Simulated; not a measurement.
## YF3 (Pnma): Nb_Y, q = −1

How does the lattice of YF3 (Pnma) respond to Nb_Y at charge −1, and which states lie at the filling edge? The model is a cell of 64 host atoms with 1 Y taken out and 1 Nb put in.

Program: an electronic-structure code. Level of theory: plane-wave PAW DFT, PBEsol; relaxation and single points of a defect supercell at fixed charge in a uniform background. Results are calculated unless marked as measured.

In doubt: warnings of the run leave room for a lower electronic state, so energies may not be the lowest and differences between runs may mislead.

**1. Set-up**

The cell holds 64 atoms: 15 Y, 48 F and 1 Nb. Cell: a = 9.320 Å, b = 9.320 Å, c = 8.738 Å, α = 90.0°, β = 90.0°, γ = 85.6°. It derives from YF3 (space group Pnma). Nearest the centre at fractional (0.560, 0.690, 0.719): Nb36 at 0.00 Å, F54 at 2.28 Å, F42 at 2.28 Å, F58 at 2.28 Å, F45 at 2.28 Å, F62 at 2.28 Å, F49 at 2.29 Å, F47 at 2.30 Å. The cell carries charge −1.

The host's dielectric constants go in as inputs: (2.82, 2.74, 2.68) for the electrons alone, (10.04, 9.91, 15.72) with the ions, from a response run on this crystal (DFPT, PBEsol) at that run's own cell.

The cell's shortest repeat is 8.7 Å.

Spin is on, and the cell's moment is fixed at 1 μB.

**2. Geometry, PBEsol**

Each atom starts 0.05 Å or so off its site in a random direction: a symmetric start keeps its symmetry, and would miss off-centre moves and Jahn–Teller distortions. Forces are taken at one point at (¼, ¼, ¼). The cell holds 1 electron more than the neutral one, with a uniform background that keeps it neutral on the whole. The electron count is odd, so at least one spin is unpaired; this run locks the moment at 1 μB.

Contents of qm1_M1.relax/input.yaml:

```yaml
crystal:
  lattice:
    - [6.33103595, 6.83936158, 0.0]
    - [-6.33103595, 6.83936158, 0.0]
    - [0.0, 0.0, 8.73806167]
  atoms:
    - { symbol: "Y", position: [0.19045052, 0.55954948, 0.46932742] }
    - { symbol: "Y", position: [0.69045052, 0.05954948, 0.46932742] }
    - { symbol: "Y", position: [0.05954948, 0.19045052, 0.21932742] }
    - { symbol: "Y", position: [0.55954948, 0.69045052, 0.21932742] }
    - { symbol: "Y", position: [0.44045052, 0.30954948, 0.28067258] }
    - { symbol: "Y", position: [0.94045052, 0.80954948, 0.28067258] }
    - { symbol: "Y", position: [0.30954948, 0.94045052, 0.03067258] }
    - { symbol: "Y", position: [0.80954948, 0.44045052, 0.03067258] }
    - { symbol: F, position: [0.30095837, 0.13589913, 0.1890046] }
    - { symbol: F, position: [0.80095837, 0.63589913, 0.1890046] }
    - { symbol: F, position: [0.44904163, 0.11410087, 0.4390046] }
    - { symbol: F, position: [0.94904163, 0.61410087, 0.4390046] }
    - { symbol: F, position: [0.36410087, 0.69904163, 0.0609954] }
    - { symbol: F, position: [0.86410087, 0.19904163, 0.0609954] }
    - { symbol: F, position: [0.38589913, 0.55095837, 0.3109954] }
    - { symbol: F, position: [0.88589913, 0.05095837, 0.3109954] }
    - { symbol: F, position: [0.38655222, 0.86344778, 0.29472565] }
    - { symbol: F, position: [0.88655222, 0.36344778, 0.29472565] }
    - { symbol: F, position: [0.36344778, 0.38655222, 0.04472565] }
    - { symbol: F, position: [0.86344778, 0.88655222, 0.04472565] }
    - { symbol: F, position: [0.13655222, 0.11344778, 0.45527435] }
    - { symbol: F, position: [0.63655222, 0.61344778, 0.45527435] }
    - { symbol: F, position: [0.11344778, 0.63655222, 0.20527435] }
    - { symbol: F, position: [0.61344778, 0.13655222, 0.20527435] }
    - { symbol: F, position: [0.11410087, 0.94904163, 0.1890046] }
    - { symbol: F, position: [0.61410087, 0.44904163, 0.1890046] }
    - { symbol: F, position: [0.13589913, 0.80095837, 0.4390046] }
    - { symbol: F, position: [0.63589913, 0.30095837, 0.4390046] }
    - { symbol: F, position: [0.05095837, 0.38589913, 0.0609954] }
    - { symbol: F, position: [0.55095837, 0.88589913, 0.0609954] }
    - { symbol: F, position: [0.19904163, 0.36410087, 0.3109954] }
    - { symbol: F, position: [0.69904163, 0.86410087, 0.3109954] }
    - { symbol: "Y", position: [0.19045052, 0.55954948, 0.96932742] }
    - { symbol: "Y", position: [0.69045052, 0.05954948, 0.96932742] }
    - { symbol: "Y", position: [0.05954948, 0.19045052, 0.71932742] }
    - { symbol: Nb, position: [0.55954948, 0.69045052, 0.71932742], spin: 1.0 }
    - { symbol: "Y", position: [0.44045052, 0.30954948, 0.78067258] }
    - { symbol: "Y", position: [0.94045052, 0.80954948, 0.78067258] }
    - { symbol: "Y", position: [0.30954948, 0.94045052, 0.53067258] }
    - { symbol: "Y", position: [0.80954948, 0.44045052, 0.53067258] }
    - { symbol: F, position: [0.30095837, 0.13589913, 0.6890046] }
    - { symbol: F, position: [0.80095837, 0.63589913, 0.6890046] }
    - { symbol: F, position: [0.44904163, 0.11410087, 0.9390046] }
    - { symbol: F, position: [0.94904163, 0.61410087, 0.9390046] }
    - { symbol: F, position: [0.36410087, 0.69904163, 0.5609954] }
    - { symbol: F, position: [0.86410087, 0.19904163, 0.5609954] }
    - { symbol: F, position: [0.38589913, 0.55095837, 0.8109954] }
    - { symbol: F, position: [0.88589913, 0.05095837, 0.8109954] }
    - { symbol: F, position: [0.38655222, 0.86344778, 0.79472565] }
    - { symbol: F, position: [0.88655222, 0.36344778, 0.79472565] }
    - { symbol: F, position: [0.36344778, 0.38655222, 0.54472565] }
    - { symbol: F, position: [0.86344778, 0.88655222, 0.54472565] }
    - { symbol: F, position: [0.13655222, 0.11344778, 0.95527435] }
    - { symbol: F, position: [0.63655222, 0.61344778, 0.95527435] }
    - { symbol: F, position: [0.11344778, 0.63655222, 0.70527435] }
    - { symbol: F, position: [0.61344778, 0.13655222, 0.70527435] }
    - { symbol: F, position: [0.11410087, 0.94904163, 0.6890046] }
    - { symbol: F, position: [0.61410087, 0.44904163, 0.6890046] }
    - { symbol: F, position: [0.13589913, 0.80095837, 0.9390046] }
    - { symbol: F, position: [0.63589913, 0.30095837, 0.9390046] }
    - { symbol: F, position: [0.05095837, 0.38589913, 0.5609954] }
    - { symbol: F, position: [0.55095837, 0.88589913, 0.5609954] }
    - { symbol: F, position: [0.19904163, 0.36410087, 0.8109954] }
    - { symbol: F, position: [0.69904163, 0.86410087, 0.8109954] }
  host:
    repeats: [1, 1, 2]
    atoms:
      - { symbol: "Y", position: [0.19045052, 0.55954948, 0.93865484] }
      - { symbol: "Y", position: [0.69045052, 0.05954948, 0.93865484] }
      # ... 30 more atoms of the perfect host
total_charge: -1
basis:
  ecutwfc: 420
  xc_grid: 2
hamiltonian:
  xc: pbesol
kpoints:
  mp_grid: { grid: [1, 1, 1], shift: [0.25, 0.25, 0.25] }
magnetization:
  spin_polarized: true
  initial_magnetization: 1
  spin_locking: { lock_magnetization: hard }
scf:
  occupations: { method: fixed }
  max_iter: 60
output:
  forces: true
  charged_corrections:
    epsilon: [2.82, 2.74, 2.68]
    static_epsilon: [10.04, 9.91, 15.72]
    defect_position: [0.559549, 0.690451, 0.719327]
relax:
  f_tol: 0.02
  max_steps: 80
  random_displacement: { amplitude: 0.05, seed: 6246 }
checkpoint:
  write: "../qm1_M1.relax.run"
  compress: false
  write_wavefunctions: true
  write_every: 100000
```

Run with:

```console
> dft run input.yaml --threads 4 --pin off --max-ram 14131MiB --backend cpu --events-out ev --progress --plain --runs-dir out
```

Numbers of over 12 decimals in the logs are rounded to 6 here.

Log:

```text
[... repeated set-up lines and file paths are left out, and long positions are rounded to six places ...]
Engine: dft, aarch64-unknown-linux-gnu
Pseudopotentials: kind: paw
Pseudopotential: Y, paw, valence charge 11, recommended cutoff 420 eV (normal), Y.paw
Pseudopotential: F, paw, valence charge 7, recommended cutoff 420 eV (normal), F.paw
Pseudopotential: Nb, paw, valence charge 13, recommended cutoff 420 eV (normal), Nb.paw
Functional definition: PBEsol
  exchange = pbesol_x
  correlation = pbesol_c
Crystal: 64 atoms, lattice volume = 756.720 Å³
Basis set: ecut = 420 eV, 14795 PW (Γ), exchange–correlation on 128×128×120 points (8 copies of the dense FFT grid, shifted against one another)
Bands: 322, of which v1, the nominal top of the filled ones, is band 258 counted from 1 (257 counted from 0)
Symmetry: 1 space group operations
k-points: 1
Non-local potential: Y, projectors of the file, l = 0: 3, l = 1: 2, l = 2: 2, l = 3: 1
Non-local potential: F, projectors of the file, l = 0: 2, l = 1: 2, l = 2: 1
Non-local potential: Nb, projectors of the file, l = 0: 3, l = 1: 2, l = 2: 2, l = 3: 1
PAW form: soft (Blöchl's): semilocal exchange-correlation on the pseudo side does not see the compensation charge
PAW frozen core: Y, regenerated for the run's functional, and the local potential with it (the file was generated under x = pbe(κ = 0.804, μ = 0.219515), c = pbe(β = 0.066725))
PAW frozen core: F, regenerated for the run's functional, and the local potential with it (the file was generated under x = pbe(κ = 0.804, μ = 0.219515), c = pbe(β = 0.066725))
PAW frozen core: Nb, regenerated for the run's functional, and the local potential with it (the file was generated under x = pbe(κ = 0.804, μ = 0.219515), c = pbe(β = 0.066725))
PAW one-centre angular grid: Y, 590 points (default); XC on 64 Gauss nodes
PAW one-centre angular grid: F, 110 points (default); XC on 64 Gauss nodes
PAW one-centre angular grid: Nb, 590 points (default); XC on 64 Gauss nodes
Initial density: superposition of atomic densities (chi_scale 0.1, normalization cell, long waves kept (reshape's long-wave potential 0.05 eV rms))
Starting moments: Σ|m| = 1 μB on 1 of 64 sites
Initial wavefunctions: pseudopotential atomic-orbital guess
Functional: x = pbesol(κ = 0.804, μ = 0.123457), c = pbesol(β = 0.046)
SCF iter   1: F=—  HF=-99978.904436 eV  |F-HF|=—  |Δ(HF+E_count)|=         —  Δρ=5.85e-2 (↑5.80e-2 ↓5.85e-2)  dr2=9.19e1  dr2_m=2.20e-1  M=1.000 μB ∫|m|=1.087 μB  β_m=0.30  ethr=3.10e-3  ⟨swp⟩=5.0  Hψ=1894  notcnv=0  defer=122
preconditioner: auto → Resta (q_TF=auto, 2.559 Å⁻¹)  ε∞=4.5  [insulator: Δε(μ)=0.171 eV  Ē_g=15.814 eV  n_scr=218 (ndim 8)  ℏωp=29.5 eV  f_vac=0.000  ε∞_Penn≈4.5]
spin=Collinear: Resta preconditioning applied to the charge; magnetization (m = ρ↑ − ρ↓) channel mixes plain (no charge-response kernel on spin).
SCF iter   2: F=—  HF=-99959.344816 eV  |F-HF|=—  |Δ(HF+E_count)|=    1.96e1  Δρ=2.35e-2 (↑2.34e-2 ↓2.35e-2)  dr2=2.01e1  dr2_m=1.19e-1  M=1.000 μB ∫|m|=1.124 μB  β_m=0.40  ethr=3.10e-3  ⟨swp⟩=3.0  Hψ=1202  notcnv=0  defer=124
SCF iter   3: F=—  HF=-99954.543448 eV  |F-HF|=—  |Δ(HF+E_count)|=    4.80e0  Δρ=1.31e-2 (↑1.08e-2 ↓1.31e-2)  dr2=4.97e0  dr2_m=1.54e-1  M=1.000 μB ∫|m|=1.658 μB  β_m=0.56  ethr=3.10e-3  ⟨swp⟩=3.5  Hψ=1191  notcnv=0  defer=118
SCF iter   4: F=—  HF=-99953.882793 eV  |F-HF|=—  |Δ(HF+E_count)|=   6.61e-1  Δρ=1.13e-2 (↑8.25e-3 ↓1.13e-2)  dr2=2.17e0  dr2_m=3.91e-2  M=1.000 μB ∫|m|=1.539 μB  β_m=0.53  ethr=9.65e-4  ⟨swp⟩=3.0  Hψ=1216  notcnv=0  defer=125
SCF iter   5: F=—  HF=-99953.578521 eV  |F-HF|=—  |Δ(HF+E_count)|=   3.04e-1  Δρ=5.33e-3 (↑3.19e-3 ↓5.33e-3)  dr2=3.10e-1  dr2_m=3.17e-2  M=1.000 μB ∫|m|=1.878 μB  β_m=0.71  ethr=4.20e-4  ⟨swp⟩=3.5  Hψ=1403  notcnv=0  defer=125
SCF iter   6: F=—  HF=-99953.624425 eV  |F-HF|=—  |Δ(HF+E_count)|=   4.59e-2  Δρ=1.40e-3 (↑1.30e-3 ↓1.40e-3)  dr2=3.64e-2  dr2_m=6.41e-3  M=1.000 μB ∫|m|=1.969 μB  β_m=0.77  ethr=6.02e-5  ⟨swp⟩=3.5  Hψ=1140  notcnv=0  defer=125
SCF iter   7: F=—  HF=-99953.641694 eV  |F-HF|=—  |Δ(HF+E_count)|=   1.73e-2  Δρ=1.11e-3 (↑1.00e-3 ↓1.11e-3)  dr2=1.34e-2  dr2_m=5.19e-3  M=1.000 μB ∫|m|=1.982 μB  β_m=0.79  ethr=7.07e-6  ⟨swp⟩=5.0  Hψ=1061  notcnv=0  defer=125
SCF iter   8: F=—  HF=-99953.647746 eV  |F-HF|=—  |Δ(HF+E_count)|=   6.05e-3  Δρ=1.03e-3 (↑6.16e-4 ↓1.03e-3)  dr2=2.61e-3  dr2_m=4.36e-3  M=1.000 μB ∫|m|=1.950 μB  β_m=0.89  ethr=2.61e-6  ⟨swp⟩=3.0  Hψ=1214  notcnv=0  defer=125
SCF iter   9: F=—  HF=-99953.663811 eV  |F-HF|=—  |Δ(HF+E_count)|=   1.61e-2  Δρ=1.21e-3 (↑3.08e-4 ↓1.21e-3)  dr2=7.79e-3  dr2_m=2.40e-3  M=1.000 μB ∫|m|=1.913 μB  β_m=0.95  ethr=5.07e-7  ⟨swp⟩=4.5  Hψ=1629  notcnv=0  defer=125
SCF iter  10: F=—  HF=-99953.669317 eV  |F-HF|=—  |Δ(HF+E_count)|=   5.51e-3  Δρ=6.66e-4 (↑5.89e-4 ↓6.66e-4)  dr2=6.58e-3  dr2_m=4.23e-4  M=1.000 μB ∫|m|=1.907 μB  β_m=0.78  ethr=5.07e-7  ⟨swp⟩=4.5  Hψ=1616  notcnv=0  defer=125
SCF iter  11: F=—  HF=-99953.669058 eV  |F-HF|=—  |Δ(HF+E_count)|=   2.59e-4  Δρ=2.42e-4 (↑2.42e-4 ↓1.96e-4)  dr2=6.42e-4  dr2_m=6.49e-5  M=1.000 μB ∫|m|=1.909 μB  β_m=0.74  ethr=5.07e-7  ⟨swp⟩=3.5  Hψ=1118  notcnv=0  defer=125
SCF iter  12: F=—  HF=-99953.669004 eV  |F-HF|=—  |Δ(HF+E_count)|=   5.41e-5  Δρ=1.16e-4 (↑1.16e-4 ↓9.47e-5)  dr2=6.29e-5  dr2_m=4.94e-5  M=1.000 μB ∫|m|=1.910 μB  β_m=0.87  ethr=1.25e-7  ⟨swp⟩=3.0  Hψ=1133  notcnv=0  defer=125
SCF iter  13: F=—  HF=-99953.669106 eV  |F-HF|=—  |Δ(HF+E_count)|=   1.02e-4  Δρ=8.23e-5 (↑5.17e-5 ↓8.23e-5)  dr2=3.93e-5  dr2_m=1.71e-5  M=1.000 μB ∫|m|=1.909 μB  β_m=0.85  ethr=1.22e-8  ⟨swp⟩=3.5  Hψ=1344  notcnv=0  defer=125
SCF iter  14: F=—  HF=-99953.669131 eV  |F-HF|=—  |Δ(HF+E_count)|=   2.52e-5  Δρ=3.89e-5 (↑3.58e-5 ↓3.89e-5)  dr2=5.26e-6  dr2_m=7.86e-6  M=1.000 μB ∫|m|=1.909 μB  β_m=0.92  ethr=1.94e-9  ⟨swp⟩=3.0  Hψ=2515  notcnv=0
SCF iter  15: F=—  HF=-99953.669154 eV  |F-HF|=—  |Δ(HF+E_count)|=   2.28e-5  Δρ=3.08e-5 (↑3.06e-5 ↓3.08e-5)  dr2=1.48e-6  dr2_m=5.90e-6  M=1.000 μB ∫|m|=1.909 μB  β_m=0.96  ethr=1.02e-9  ⟨swp⟩=5.0  Hψ=1687  notcnv=0
SCF iter  16: F=—  HF=-99953.669169 eV  |F-HF|=—  |Δ(HF+E_count)|=   1.51e-5  Δρ=2.95e-5 (↑2.86e-5 ↓2.95e-5)  dr2=1.64e-6  dr2_m=5.17e-6  M=1.000 μB ∫|m|=1.909 μB  β_m=0.98  ethr=2.88e-10  ⟨swp⟩=5.0  Hψ=1687  notcnv=0
SCF iter  17: F=—  HF=-99953.669205 eV  |F-HF|=—  |Δ(HF+E_count)|=   3.58e-5  Δρ=2.49e-5 (↑2.45e-5 ↓2.49e-5)  dr2=1.07e-6  dr2_m=3.87e-6  M=1.000 μB ∫|m|=1.908 μB  β_m=0.99  ethr=2.88e-10  ⟨swp⟩=6.0  Hψ=2184  notcnv=0
[...]
SCF iter   2: F=—  HF=-99955.313750 eV  |F-HF|=—  |Δ(HF+E_count)|=   7.68e-5  Δρ=3.98e-4 (↑3.98e-4 ↓3.35e-4)  dr2=1.20e-3  dr2_m=3.62e-4  M=1.000 μB ∫|m|=1.862 μB  β_m=0.60  ethr=5.33e-7  ⟨swp⟩=2.0  Hψ=1175  notcnv=0  defer=125
SCF iter   3: F=—  HF=-99955.313837 eV  |F-HF|=—  |Δ(HF+E_count)|=   8.72e-5  Δρ=6.29e-5 (↑6.29e-5 ↓4.39e-5)  dr2=2.24e-5  dr2_m=1.10e-5  M=1.000 μB ∫|m|=1.863 μB  β_m=0.67  ethr=2.34e-7  ⟨swp⟩=3.0  Hψ=1051  notcnv=0  defer=119
SCF iter   4: F=—  HF=-99955.315221 eV  |F-HF|=—  |Δ(HF+E_count)|=   1.38e-3  Δρ=3.44e-5 (↑3.44e-5 ↓2.86e-5)  dr2=4.29e-6  dr2_m=5.26e-6  M=1.000 μB ∫|m|=1.864 μB  β_m=0.84  ethr=4.35e-9  ⟨swp⟩=3.0  Hψ=1047  notcnv=0  defer=115
SCF iter   5: F=—  HF=-99955.315233 eV  |F-HF|=—  |Δ(HF+E_count)|=   1.17e-5  Δρ=2.78e-5 (↑2.78e-5 ↓2.55e-5)  dr2=2.24e-6  dr2_m=4.07e-6  M=1.000 μB ∫|m|=1.865 μB  β_m=0.92  ethr=8.32e-10  ⟨swp⟩=3.0  Hψ=1286  notcnv=0  defer=115
SCF iter   6: F=—  HF=-99955.315247 eV  |F-HF|=—  |Δ(HF+E_count)|=   1.40e-5  Δρ=2.72e-5 (↑2.72e-5 ↓1.57e-5)  dr2=1.34e-6  dr2_m=2.86e-6  M=1.000 μB ∫|m|=1.866 μB  β_m=0.96  ethr=4.34e-10  ⟨swp⟩=4.0  Hψ=1561  notcnv=0  defer=115
SCF iter   7: F=—  HF=-99955.315266 eV  |F-HF|=—  |Δ(HF+E_count)|=   1.89e-5  Δρ=1.28e-5 (↑1.28e-5 ↓1.14e-5)  dr2=4.93e-7  dr2_m=8.34e-7  M=1.000 μB ∫|m|=1.868 μB  β_m=0.98  ethr=2.60e-10  ⟨swp⟩=4.5  Hψ=1563  notcnv=0  defer=115
SCF iter   8: F=—  HF=-99955.315274 eV  |F-HF|=—  |Δ(HF+E_count)|=   8.18e-6  Δρ=7.23e-6 (↑7.23e-6 ↓7.00e-6)  dr2=8.38e-7  dr2_m=1.97e-8  M=1.000 μB ∫|m|=1.870 μB  β_m=0.83  ethr=9.56e-11  ⟨swp⟩=5.5  Hψ=1565  notcnv=0  defer=116
iter 9 did not close the SCF: its close was put off for a magnetic moment that had not settled (scf_convergence_deferred on its scf_iter line)
SCF iter   9: F=-99955.315274 eV  HF=-99955.315274 eV  |F-HF|=2.21e-8  |Δ(HF+E_count)|=   1.44e-7  Δρ=2.23e-6 (↑2.23e-6 ↓1.84e-6)  dr2=6.30e-8  dr2_m=6.15e-9  M=1.000 μB ∫|m|=1.870 μB  β_m=0.82  ethr=1.94e-11  ⟨swp⟩=2.5  Hψ=2214  notcnv=0
iter 10 did not close the SCF: its close was put off for a magnetic moment that had not settled (scf_convergence_deferred on its scf_iter line)
SCF iter  10: F=-99955.315274 eV  HF=-99955.315274 eV  |F-HF|=3.45e-9  |Δ(HF+E_count)|=   1.24e-8  Δρ=7.77e-7 (↑5.76e-7 ↓7.77e-7)  dr2=4.11e-9  dr2_m=2.20e-9  M=1.000 μB ∫|m|=1.870 μB  β_m=0.91  ethr=1.22e-11  ⟨swp⟩=2.0  Hψ=1700  notcnv=0
SCF iter  11: F=-99955.315274 eV  HF=-99955.315274 eV  |F-HF|=1.00e-9  |Δ(HF+E_count)|=   7.36e-9  Δρ=4.75e-7 (↑4.71e-7 ↓4.75e-7)  dr2=9.87e-10  dr2_m=1.22e-9  M=1.000 μB ∫|m|=1.870 μB  ethr=1.00e-12  ⟨swp⟩=1.0  Hψ=1699  notcnv=0
SCF 9 converged in 11 iterations: F = -99955.315274 eV  dr2 = 9.87e-10
relax step   9: F+E_penalty+E_count = -99955.31527379 eV  Δ(F+E_penalty+E_count) = -1.145e-3 eV  max|allowed force component| = 1.672e-2 eV/Å  Δτ_max = 0.0132 Å  (11 SCF iters, accepted)
NSCF: frozen V_eff on 1 k-points
the band table was solved once a step of the walk had ended and its energy, with any forces and stress, was formed, with the checks that follow a solve (2658 applications of the Hamiltonian). They found nothing against the state; [...]
SCF converged after 11 iterations
Stability checked in part: among states of this total moment the steps that led to this state did not find it unstable. No probe was made; neither looks for a lower state of another moment (fixed_total_moment; see scf.lower_state_search)
Magnetization: 1.0000 μB (258.0000 up, 257.0000 down)
Absolute magnetization: 1.9386 μB (∫|ρ↑−ρ↓|, with the PAW one-centre terms)
Spin contamination: 0.9060 ħ² per cell (⟨S²⟩ above its minimum at these occupations)
Per-site moments (μB) at R_I (Å): [(0.000810179, 0.931545), (0.000539574, 0.910175), (-5.638086251782938e-6, 0.930891), [... 61 left out ...]
Free energy (F): -99955.315274 eV
Harris-Foulkes:  -99955.315274 eV  (|F-HF|=1.00e-9)
Internal energy: -99955.315274 eV  (E = F + TS)
E sigma→0 (E₀):  -99955.315274 eV
Fermi energy:    12.073678 (↑ 11.950038, ↓ 12.073678) eV
--- Per-component energies (eV) ---
  E_band       = -2598.485514
  E_kinetic    = 14909.596942
  E_local      = -33099.529774  (includes V_loc(G=0)·N_el)
  E_nonlocal   = 4435.469383
  E_hartree    = 11675.820165
  E_xc         = -6560.827799
  E_vxc        = -8101.588988  (∫ρ·V_xc dr)
  E_paw        = -53921.549191  (= ΣΔE_a)
  E_vpaw       = -4094.171785  (= ΣTr[D̂ρ^β])
  E_aug_tail   = 0.098239  (compensation charges beyond the density's cutoff)
  E_ewald      = -37398.850786
  E_core_change = 4.457547  (= ΣΔE_core)
  E_smearing   = -0.000000  (= −TS)
  E_closure    = -0.000000  (closes the sum)
  E_deformation_potential = -16.863302  (in the stress; not in F)
  Σ components = -99955.315274   (vs F -99955.315274, Δ=0.00e0)
--- Forces (eV/Å), atoms counted from 1 ---
  atom   1  Y     -0.00131578     0.00390505    -0.00004132
  atom   2  Y     -0.00407587    -0.00922502    -0.00220392
  [... 19 atoms left out ...]
  atom  22  F      0.00049343    -0.00167098     0.00198266
  [... 13 atoms left out ...]
  atom  36  Nb    -0.00189616     0.00207918     0.00577967
  [... 5 atoms left out ...]
  atom  42  F      0.00001637     0.00287040     0.00203541
  [... 2 atoms left out ...]
  atom  45  F     -0.00227828    -0.00238473     0.00121576
  [... 1 atom left out ...]
  atom  47  F     -0.00211799     0.00664983    -0.00522646
  [... 1 atom left out ...]
  atom  49  F      0.00022830    -0.00525137    -0.00085242
  [... 4 atoms left out ...]
  atom  54  F      0.00560082     0.00208565    -0.00101965
  [... 3 atoms left out ...]
  atom  58  F     -0.00564343     0.00010082     0.00148495
  [... 3 atoms left out ...]
  atom  62  F     -0.00329540    -0.00350683     0.00366406
  [... 1 atom left out ...]
  atom  64  F      0.00073216    -0.00106159    -0.00057854
  max |Σ_I F_I| component: 1.26e-5 eV/Å
--- Charged-cell corrections in eV (Makov–Payne, q = -1.000 e, ε = [10.040, 9.910, 15.720]) ---
  F (periodic)     = -99955.315274  (uncorrected; the corrections below are reported, never added to it)
  E_corr1          = +0.187644  (monopole, q²α_M/2ε̄L, of the cell on which ε is isotropic)
  F Makov-Payne    = -99955.127629  (F + E_corr1; no measured alignment; for a localised charge, not one spread in a band: unchecked)
  no potential alignment in this run, which stands beside a crystal: run the host's input off dft write-host-input, and read the two finished runs by dft place-levels (neither reads a slab, a wire or a sheet, whose cell leaves a vacuum)
--- Band table (eV) ---
  k-point 0 ↑: bands = ["-44.0409", "-33.0854", "-33.0803", "-33.0579", [... 314 left out ...] "15.5615", "15.5963", "15.6176", "15.6243"]
  k-point 0 ↓: bands = ["-43.5470", "-33.0838", "-33.0798", "-33.0569", [... 314 left out ...] "15.5672", "15.6006", "15.6210", "15.6295"]
--- Relaxed structure (9 steps of the walk, 8 accepted, 0 SCFs on fresh bases) ---
  F+E_penalty+E_count = -99955.31527379 eV   max|allowed force component| = 1.672e-2 eV/Å
  atoms:
    - { symbol: Y, position: [0.193890, 0.560792, 0.473030] }
    - { symbol: Y, position: [0.689678, 0.058907, 0.468449] }
    [... 19 atoms left out ...]
    - { symbol: F, position: [0.651999, 0.601401, 0.429342] }
    [... 13 atoms left out ...]
    - { symbol: Nb, position: [0.531361, 0.692286, 0.757756] }
    [... 5 atoms left out ...]
    - { symbol: F, position: [0.824216, 0.629990, 0.686673] }
    [... 2 atoms left out ...]
    - { symbol: F, position: [0.367471, 0.702844, 0.565269] }
    [... 1 atom left out ...]
    - { symbol: F, position: [0.377144, 0.543627, 0.810203] }
    [... 1 atom left out ...]
    - { symbol: F, position: [0.378846, 0.881700, 0.790787] }
    [... 4 atoms left out ...]
    - { symbol: F, position: [0.638539, 0.613715, 0.966083] }
    [... 3 atoms left out ...]
    - { symbol: F, position: [0.615895, 0.458393, 0.699588] }
    [... 3 atoms left out ...]
    - { symbol: F, position: [0.550785, 0.895520, 0.554881] }
    [... 1 atom left out ...]
    - { symbol: F, position: [0.698119, 0.861311, 0.806328] }
```

The job ended after 12 min (4 threads of Arm Neoverse V2, shared host; peak memory 2.8 GiB).

(Continued in part 2 of 2.)

[Logs are printed without paths, hosts, clocks, repeated set-up lines and the standing remarks that a program may print on its own settings, such as how far it seeks lower states.]

[Hosts, paths, dates, database ids (printed as entryN), source tags and the programs' standing remarks are cut or masked in the printed files.]

[A defect's name tells the site on which it was built; relaxed atoms can leave that site.]

[For some hosts the program warned that the k-mesh of the response run may be too coarse for force constants and the static dielectric constant; such warnings are not shown here.]
